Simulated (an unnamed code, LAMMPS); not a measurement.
# Water on graphene, from a frame at 300 K (101 atoms): geometry optimisation

Aim: bring water on graphene, from a frame at 300 K (101 atoms) to a nearby minimum of the energy and see what moves.

Program: the unnamed code. Level of theory: Kohn-Sham DFT, PBE+D3(BJ), PAW (set soft_2), plane waves. Results are calculated unless marked as measured.

## Step 1: The starting structure

The cell holds 101 atoms: 32 C, 23 O and 46 H. Cell: a = 9.840 Å, b = 8.522 Å, c = 19.930 Å, α = 90.0°, β = 90.0°, γ = 90.0°. It derives from C (1 layer(s) of graphene, 4 x 2 rectangular cells, a = 2.46 A). 23 H2O placed at random, at 0.997 g/cm³, on a fixed slab of 1 layer(s) of graphene, 4 x 2 rectangular cells, a = 2.46 Å, under 10 Å of vacuum; overlaps pushed apart, then 10 ps at 400 K with SPC/E water (Berendsen, Grigera and Straatsma, J. Phys. Chem. 91, 6269 (1987)); UFF radii (Rappe et al., J. Am. Chem. Soc. 114, 10024 (1992)) and scaled formal charges on the fixed solid. Snapshot after 20 ps at 300 K and fixed volume. Regions: solid, 32 atoms (32 C); liquid, 69 atoms (23 O and 46 H). Vacuum lies along c.

Limits known from the start: The network of contacts between molecules at the start is that of the classical potential that made the cell.

## Step 2: Making the structure

A classical potential supplies the starting structure, since it reaches far longer times than DFT.

This step: classical MD, SPC/E water (Berendsen, Grigera and Straatsma, J. Phys. Chem. 91, 6269 (1987)); UFF radii (Rappe et al., J. Am. Chem. Soc. 114, 10024 (1992)) and scaled formal charges on the fixed solid (LAMMPS 22 Jul 2025 - Update 4).

Input file in.lmp:

```
# water on graphene
units real
atom_style full
boundary p p p
bond_style harmonic
angle_style harmonic
dihedral_style opls
improper_style harmonic
special_bonds lj 0 0 0.5 coul 0 0 0.75
read_data data.lmp
group solid id <= 32
group liq subtract all solid
fix hold solid setforce 0 0 0
neigh_modify exclude group solid solid
neigh_modify delay 0 every 1 check yes one 4000
comm_modify cutoff 12.0
timestep 0.5
thermo_style custom step time temp pe press density
compute tl liq temp
thermo_modify temp tl
thermo_modify norm yes
# push overlapping molecules apart
pair_style soft 2.6
pair_coeff * * 0.0
variable a equal ramp(1,60)
fix ad all adapt 1 pair soft a * * v_a
velocity liq create 400 683333 mom yes dist gaussian
fix lim liq nve/limit 0.03
fix lan liq langevin 400 400 50 683334 zero yes
thermo 1000
run 3000 post no
unfix ad
pair_style lj/cut/coul/long 7.7
pair_modify mix arithmetic
# [... 22 lines left out ...]
compute msd liq msd com yes
thermo 5000
fix md liq nvt temp 300 300 100
run 20000 post no
print "== T300: mean square displacement over the hold $(c_msd[4]:%.2f) A^2"
unfix md
uncompute msd
write_dump all custom T300.dump id type xs ys zs modify sort id
```

Run with:

```sh
$ lmp -in in.lmp -log none -nocite
```

Numbers of over 12 decimals in the logs are rounded to 6 here.

The log of the run:

```text
LAMMPS (22 Jul 2025 - Update 4)
Reading data file ...
  orthogonal box = (0 0 0) to (9.84 8.52169 19.92991)
  101 atoms
  orthogonal box = (0 0 0) to (9.84 8.52169 19.92991)
  46 bonds
  23 angles
WARNING: Temperature for thermo pressure is not for group all
   Step          Time           Temp          PotEng         Press         Density
         0   0              400            0.17610091     3884.8764      0.793606
      1000   500            416.27244      0.40748045     7104.8969      0.793606
      2000   1000           343.61728      0.37071889     7429.8639      0.793606
      3000   1500           364.17241      0.36811936    -1479.5962      0.793606
PPPM initialization ...
  G vector (1/distance) = 0.35026241
  grid = 8 8 12
  estimated relative force accuracy = 4.262576e-05
WARNING: Neighbor exclusions used with KSpace solver may give inconsistent Coulombic energies
   Step          Time           Temp          PotEng         Press         Density
      3000   1500           364.17241      0.75527615     5595.4422      0.793606
      3100   1550           364.17241     -2.0523558     -2169.1589      0.793606
      3200   1600           364.17241     -2.4223059     -813.60985      0.793606
[... 11 lines left out ...]
      1000   500            369.59613     -1.854872      -403.39012      0.793606
      2000   1000           396.31123     -2.0462659      4469.6696      0.793606
WARNING: Neighbor exclusions used with KSpace solver may give inconsistent Coulombic energies
   Step          Time           Temp          PotEng         Press         Density
      2000   1000           598.8703      -2.3182775     -2045.4833      0.793606
[... 5 lines left out ...]
WARNING: Neighbor exclusions used with KSpace solver may give inconsistent Coulombic energies
   Step          Time           Temp          PotEng         Press         Density
[... 4 lines left out ...]
WARNING: Neighbor exclusions used with KSpace solver may give inconsistent Coulombic energies
   Step          Time           Temp          PotEng         Press         Density
[... 2 lines left out ...]
     25000   24000          275.93111     -2.5217274     -2820.9737      0.793606
     30000   29000          345.37971     -2.607603      -1380.2246      0.793606
     35000   34000          297.37134     -2.4578378     -372.54393      0.793606
     37000   36000          387.48168     -2.3209018     -1575.403       0.793606
== T300: mean square displacement over the hold 25.04 A^2
```

The input also reads data.lmp (atoms, bonds and types; not printed here).

## Step 3: Single point at the start

A single point comes first, to see the forces before anything moves.

Input file input.yaml:

```yaml
crystal:
  lattice:
    - [9.84, 0.0, 0.0]
    - [0.0, 8.52169, 0.0]
    - [0.0, 0.0, 19.92991]
  atoms:
    - { symbol: C, position: [0.0, 0.0, 0.0] }
    - { symbol: C, position: [0.125, 0.08333, 0.0] }
    - { symbol: C, position: [0.125, 0.25, 0.0] }
    - { symbol: C, position: [0.0, 0.33334, 0.0] }
    - { symbol: C, position: [0.0, 0.5, 0.0] }
    - { symbol: C, position: [0.125, 0.58334, 0.0] }
    - { symbol: C, position: [0.125, 0.75, 0.0] }
    - { symbol: C, position: [0.0, 0.83333, 0.0] }
    - { symbol: C, position: [0.25, 0.0, 0.0] }
    - { symbol: C, position: [0.375, 0.08333, 0.0] }
    - { symbol: C, position: [0.375, 0.25, 0.0] }
    - { symbol: C, position: [0.25, 0.33334, 0.0] }
    - { symbol: C, position: [0.25, 0.5, 0.0] }
    - { symbol: C, position: [0.375, 0.58334, 0.0] }
    - { symbol: C, position: [0.375, 0.75, 0.0] }
    - { symbol: C, position: [0.25, 0.83333, 0.0] }
    - { symbol: C, position: [0.5, 0.0, 0.0] }
    - { symbol: C, position: [0.625, 0.08333, 0.0] }
    - { symbol: C, position: [0.625, 0.25, 0.0] }
    - { symbol: C, position: [0.5, 0.33334, 0.0] }
    - { symbol: C, position: [0.5, 0.5, 0.0] }
    - { symbol: C, position: [0.625, 0.58334, 0.0] }
    - { symbol: C, position: [0.625, 0.75, 0.0] }
    - { symbol: C, position: [0.5, 0.83333, 0.0] }
    - { symbol: C, position: [0.75, 0.0, 0.0] }
    - { symbol: C, position: [0.875, 0.08333, 0.0] }
    - { symbol: C, position: [0.875, 0.25, 0.0] }
    - { symbol: C, position: [0.75, 0.33334, 0.0] }
    - { symbol: C, position: [0.75, 0.5, 0.0] }
    - { symbol: C, position: [0.875, 0.58334, 0.0] }
    - { symbol: C, position: [0.875, 0.75, 0.0] }
    - { symbol: C, position: [0.75, 0.83333, 0.0] }
    - { symbol: O, position: [0.90976, 0.30269, 0.47706] }
    - { symbol: H, position: [0.97898, 0.21829, 0.47017] }
    - { symbol: H, position: [0.82116, 0.25427, 0.4903] }
    - { symbol: O, position: [0.63186, 0.90663, 0.30033] }
    - { symbol: H, position: [0.61218, 0.7926, 0.29354] }
    - { symbol: H, position: [0.67939, 0.92165, 0.34421] }
    - { symbol: O, position: [0.91169, 0.86275, 0.27696] }
    - { symbol: H, position: [0.91537, 0.75542, 0.25676] }
    - { symbol: H, position: [0.82504, 0.91539, 0.26353] }
    - { symbol: O, position: [0.3563, 0.2598, 0.34497] }
    - { symbol: H, position: [0.30659, 0.17046, 0.36632] }
    - { symbol: H, position: [0.41788, 0.21866, 0.30914] }
    - { symbol: O, position: [0.63623, 0.19509, 0.48721] }
    - { symbol: H, position: [0.63903, 0.26659, 0.44745] }
    - { symbol: H, position: [0.54377, 0.14722, 0.49099] }
    - { symbol: O, position: [0.38755, 0.73622, 0.1963] }
    - { symbol: H, position: [0.31423, 0.81211, 0.18388] }
    - { symbol: H, position: [0.3548, 0.62662, 0.18856] }
    - { symbol: O, position: [0.15863, 0.00702, 0.31145] }
    - { symbol: H, position: [0.20215, 0.98531, 0.26707] }
    - { symbol: H, position: [0.06908, 0.95182, 0.31389] }
    - { symbol: O, position: [0.20963, 0.97505, 0.16195] }
    - { symbol: H, position: [0.29697, 0.03412, 0.15747] }
    - { symbol: H, position: [0.13177, 0.04664, 0.1518] }
    - { symbol: O, position: [0.58305, 0.59738, 0.27526] }
    - { symbol: H, position: [0.50781, 0.65656, 0.25297] }
    - { symbol: H, position: [0.63817, 0.54162, 0.2405] }
    - { symbol: O, position: [0.77696, 0.55205, 0.1736] }
    - { symbol: H, position: [0.73962, 0.51774, 0.1293] }
    - { symbol: H, position: [0.87464, 0.58192, 0.16825] }
    - { symbol: O, position: [0.95492, 0.56127, 0.38078] }
    - { symbol: H, position: [0.87605, 0.62219, 0.39875] }
    - { symbol: H, position: [0.97738, 0.4738, 0.41233] }
    - { symbol: O, position: [0.02872, 0.65984, 0.17166] }
    - { symbol: H, position: [0.07759, 0.76146, 0.17854] }
    - { symbol: H, position: [0.09642, 0.5731, 0.16667] }
    - { symbol: O, position: [0.77472, 0.90725, 0.41937] }
    - { symbol: H, position: [0.77647, 0.99968, 0.45027] }
    - { symbol: H, position: [0.73975, 0.81337, 0.44403] }
    - { symbol: O, position: [0.44185, 0.16076, 0.1579] }
    - { symbol: H, position: [0.47928, 0.12469, 0.11388] }
    - { symbol: H, position: [0.5167, 0.16537, 0.19178] }
    - { symbol: O, position: [0.60445, 0.19385, 0.25983] }
    - { symbol: H, position: [0.70061, 0.23181, 0.25942] }
    - { symbol: H, position: [0.60061, 0.08714, 0.28063] }
    - { symbol: O, position: [0.22965, 0.55795, 0.32616] }
    [... 17 atom lines left out ...]
    - { symbol: O, position: [0.27686, 0.45738, 0.18193] }
    - { symbol: H, position: [0.2597, 0.44891, 0.23125] }
    - { symbol: H, position: [0.34418, 0.37566, 0.16806] }
    - { symbol: O, position: [0.12398, 0.08517, 0.45568] }
    - { symbol: H, position: [0.15198, 0.01297, 0.49274] }
    - { symbol: H, position: [0.1322, 0.02951, 0.4117] }
kpoints:
  mp_grid: { grid: [2, 2, 1] }
hamiltonian:
  xc: pbe
  dispersion: d3bj
scf:
  occupations: { method: fermi_dirac, width: 0.05 }
output:
  forces: true
  populations: true
  dos:
    method: { smearing: { sigma: 0.15 } }
    de: 0.1
    projected:
      site_lists:
        C: [C]
        H: [H]
        O: [O]
        solid: [0, 1, 2, 3, 4, 5, 6, 7, 8, 9, 10, 11, 12, 13, 14, 15, 16, 17, 18, 19, 20, 21, 22, 23, 24, 25, 26, 27, 28, 29, 30, 31]
        liquid: [32, 33, 34, 35, 36, 37, 38, 39, 40, 41, 42, 43, 44, 45, 46, 47, 48, 49, 50, 51, 52, 53, 54, 55, 56, 57, 58, 59, 60, 61, 62, 63, 64, 65, 66, 67, 68, 69, 70, 71, 72, 73, 74, 75, 76, 77, 78, 79, 80, 81, 82, 83, 84, 85, 86, 87, 88, 89, 90, 91, 92, 93, 94, 95, 96, 97, 98, 99, 100]
  eigenvalues: true
```

Run with:

```sh
$ dft run input.yaml --threads 4 --pin off --max-ram 8192MiB --backend cpu --events-out ev --progress --plain --runs-dir out
```

The log of the run:

```text
Engine: dft, aarch64-unknown-linux-gnu
Pseudopotentials: kind: paw
Pseudopotential: C, paw, valence charge 4, recommended cutoff 420 eV (normal), C.paw
Pseudopotential: O, paw, valence charge 6, recommended cutoff 420 eV (normal), O.paw
Pseudopotential: H, paw, valence charge 1, recommended cutoff 420 eV (normal), H.paw
Functional definition: PBE
  parameter kappa = 0.804
  parameter beta = 0.066725
  exchange = pbe_x(kappa = kappa, mu = beta*pi^2/3)
  correlation = pbe_c(beta = beta)
Crystal: 101 atoms, lattice volume = 1671.191 Å³
Basis set: ecut = 420 eV, 32647 PW (Γ), exchange–correlation on 144×120×270 points (8 copies of the dense FFT grid, shifted against one another)
Bands: 257, of which v1, the nominal top of the filled ones, is band 156 counted from 1 (155 counted from 0)
Symmetry: 1 space group operations
Space group: P1 (ITA 1), of the structure as read, at distance tolerance 1.2e-4 Å
k-points: 4
Non-local potential: C, projectors of the file, l = 0: 2, l = 1: 2, l = 2: 1
Non-local potential: O, projectors of the file, l = 0: 2, l = 1: 2, l = 2: 1
Non-local potential: H, projectors of the file, l = 0: 2, l = 1: 1
PAW form: soft (Blöchl's): semilocal exchange-correlation on the pseudo side does not see the compensation charge
PAW one-centre angular grid: C, 110 points (default); XC on 64 Gauss nodes
PAW one-centre angular grid: O, 110 points (default); XC on 64 Gauss nodes
PAW one-centre angular grid: H, 110 points (default); XC on 64 Gauss nodes
Initial density: superposition of atomic densities (neutral atoms: chi_scale 0, normalization atom), corrected by the library's trained network
Initial wavefunctions: pseudopotential atomic-orbital guess
Functional: x = pbe(κ = 0.804, μ = 0.219515), c = pbe(β = 0.066725)
SCF iter   1: F=—  HF=-21824.139063 eV  |F-HF|=—  |Δ(HF+E_count)|=         —  Δρ=2.47e-3  dr2=1.45e-1  ethr=1.77e-3  ⟨swp⟩=6.0  Hψ=4624  notcnv=0  defer=196
preconditioner: auto → Resta (q_TF=auto, 2.063 Å⁻¹)  ε∞=2.0  [insulator: Δε(μ)=1.230 eV  Ē_g=16.052 eV  σ=0.050 eV  W_gap=1.00  n_scr=254 (ndim 8)  ℏωp=16.0 eV  f_vac=0.478  D(μ)=0.00/eV (n_scr^D=0)  ε∞_Penn≈2.0  vacuum switching on, ρ_ref=1.9e-2 e/Å³]
SCF iter   2: F=—  HF=-21824.086766 eV  |F-HF|=—  |Δ(HF+E_count)|=   5.23e-2  Δρ=1.21e-3  dr2=2.77e-2  ethr=4.66e-5  ⟨swp⟩=2.0  Hψ=1583  notcnv=0  defer=365
SCF iter   3: F=—  HF=-21824.075383 eV  |F-HF|=—  |Δ(HF+E_count)|=   1.14e-2  Δρ=5.81e-4  dr2=9.22e-3  ethr=8.89e-6  ⟨swp⟩=2.0  Hψ=1263  notcnv=0  defer=365
SCF iter   4: F=—  HF=-21824.074044 eV  |F-HF|=—  |Δ(HF+E_count)|=   1.34e-3  Δρ=1.68e-4  dr2=5.65e-4  ethr=2.95e-6  ⟨swp⟩=2.0  Hψ=1191  notcnv=0  defer=365
SCF iter   5: F=—  HF=-21824.074303 eV  |F-HF|=—  |Δ(HF+E_count)|=   2.58e-4  Δρ=8.43e-5  dr2=1.50e-4  ethr=1.81e-7  ⟨swp⟩=2.0  Hψ=1340  notcnv=0  defer=372
SCF iter   6: F=—  HF=-21824.074338 eV  |F-HF|=—  |Δ(HF+E_count)|=   3.49e-5  Δρ=2.13e-5  dr2=6.07e-6  ethr=4.82e-8  ⟨swp⟩=2.0  Hψ=1218  notcnv=0  defer=372
SCF iter   7: F=—  HF=-21824.075216 eV  |F-HF|=—  |Δ(HF+E_count)|=   8.78e-4  Δρ=8.48e-6  dr2=1.31e-6  ethr=1.95e-9  ⟨swp⟩=2.0  Hψ=1458  notcnv=0  defer=375
SCF iter   8: F=—  HF=-21824.075216 eV  |F-HF|=—  |Δ(HF+E_count)|=   8.31e-7  Δρ=2.74e-6  dr2=1.30e-7  ethr=4.20e-10  ⟨swp⟩=2.0  Hψ=1095  notcnv=0  defer=375
SCF iter   9: F=-21824.075216 eV  HF=-21824.075216 eV  |F-HF|=7.46e-9  |Δ(HF+E_count)|=   1.27e-7  Δρ=1.00e-6  dr2=1.13e-8  ethr=3.21e-11  ⟨swp⟩=19.2  Hψ=7174  notcnv=0
SCF 1 converged in 9 iterations: F = -21824.075216 eV  dr2 = 1.13e-8
  greatest PAW one-centre occupation: 0.864 electrons in one spin orbital (limit 2), on the O atom at site 77 (counted from 0), in its partial waves of l = 0
SCF converged after 9 iterations
the last check of whether an eigenvalue changes by more than its tolerance under the output density was not made (no_room)
Free energy (F): -21824.075216 eV
Harris-Foulkes:  -21824.075216 eV  (|F-HF|=7.46e-9)
Internal energy: -21824.075211 eV  (E = F + TS)
E sigma→0 (E₀):  -21824.075214 eV
Entropy (-TS):   -0.000006 eV (-0.000 meV/atom)
Fermi energy:    -0.929030 eV
--- Per-component energies (eV) ---
  E_band       = -3138.569558
  E_kinetic    = 7547.045174
  E_local      = -77620.789898  (includes V_loc(G=0)·N_el)
  E_nonlocal   = 2057.580767
  E_hartree    = 35262.492935
  E_xc         = -3620.370681
  E_vxc        = -4564.913329  (∫ρ·V_xc dr)
  E_paw        = -6850.506079  (= ΣΔE_a)
  E_vpaw       = -1082.483453  (= ΣTr[D̂ρ^β])
  E_aug_tail   = 0.004113  (compensation charges beyond the density's cutoff)
  E_ewald      = 21405.894231
  E_disp       = -5.425774  (pairwise vdW)
  E_smearing   = -0.000006  (= −TS)
  E_closure    = 0.000000  (closes the sum)
  Σ components = -21824.075216   (vs F -21824.075216, Δ=0.00e0)
--- Forces (eV/Å), atoms counted from 1 ---
  atom   1  C      0.05826906    -0.06819000    -0.00700354
  atom   2  C      0.02240335     0.03016128    -0.02572537
  atom   3  C     -0.00381085    -0.02974036     0.00776525
  atom   4  C      0.02190172     0.03286323     0.00299629
  atom   5  C      0.00487730    -0.02951109     0.00693566
  atom   6  C      0.00553123     0.03652144     0.00535852
  atom   7  C      0.01638338    -0.01130864     0.00692686
  atom   8  C      0.01604469     0.01982524     0.01435533
  atom   9  C     -0.04061280    -0.06223190    -0.03109793
  atom  10  C     -0.08669471     0.02332911    -0.05613496
  atom  11  C     -0.03251343     0.02563739    -0.04223901
  atom  12  C     -0.01943340     0.02455515     0.01481694
  atom  13  C     -0.00010375    -0.01330704     0.00672910
  atom  14  C     -0.00707536     0.02868946     0.01405611
[...]
atom 100  H     -0.29378425     0.53993990    -1.41162844
  atom 101  H      0.21615542     0.08100329     1.02335650
  max |Σ_I F_I| component: 1.91e-4 eV/Å
--- Band table (eV) ---
  k-point 0: bands = ["-22.2499", "-22.0117", "-21.9156", "-21.7777", [... 241 levels ...], "8.3467", "8.3505", "8.3814", "8.4258", "8.4324", "8.4388", "8.4503", "8.4707", "8.5316", "8.5807", "8.6195", "8.6660"]
[...]
--- Löwdin populations: 101 sites ---
  site symbol       q [e]
     0      C      3.9579
     1      C      3.9541
     2      C      3.9515
[...]
100      H      0.6002
  spilling = 0.010903 (of n_electrons = 312.000000)
```

It took 63 s on 4 threads of Arm Neoverse V2, shared host; peak memory 7 GiB.

The column dr2 measures how far the density is from self-consistency, as an energy; F and HF (Harris–Foulkes) agree once it is small.

Numbers from this run:

* free energy: -21824.0752 eV
* free energy per atom: -216.0800 eV/atom
* SCF cycles: 9
* r.m.s. force component: 0.4749 eV/Å
* longest force: 1.576 eV/Å
* Fermi energy: -0.929 eV
* spilling of the projection: 0.0109

The r.m.s. force component of 0.47 eV/Å sets the starting point.

Length of the force by element:

```
element  coordination  atoms  mean length of the force (eV/Å)  spread   least   most
      C           all     32                           0.0431  0.0242  0.0129  0.106
      H           all     46                             1.05   0.308   0.419   1.54
      O           all     23                            0.682   0.302   0.249   1.58
```

(Continued in part 2 of 3.)

[Logs are printed without paths, hosts, clocks, repeated set-up lines and the standing remarks that a program may print on its own settings, such as how far it seeks lower states.]

[Hosts, paths, dates, database ids (printed as entryN), source tags and the programs' standing remarks are cut or masked in the printed files.]
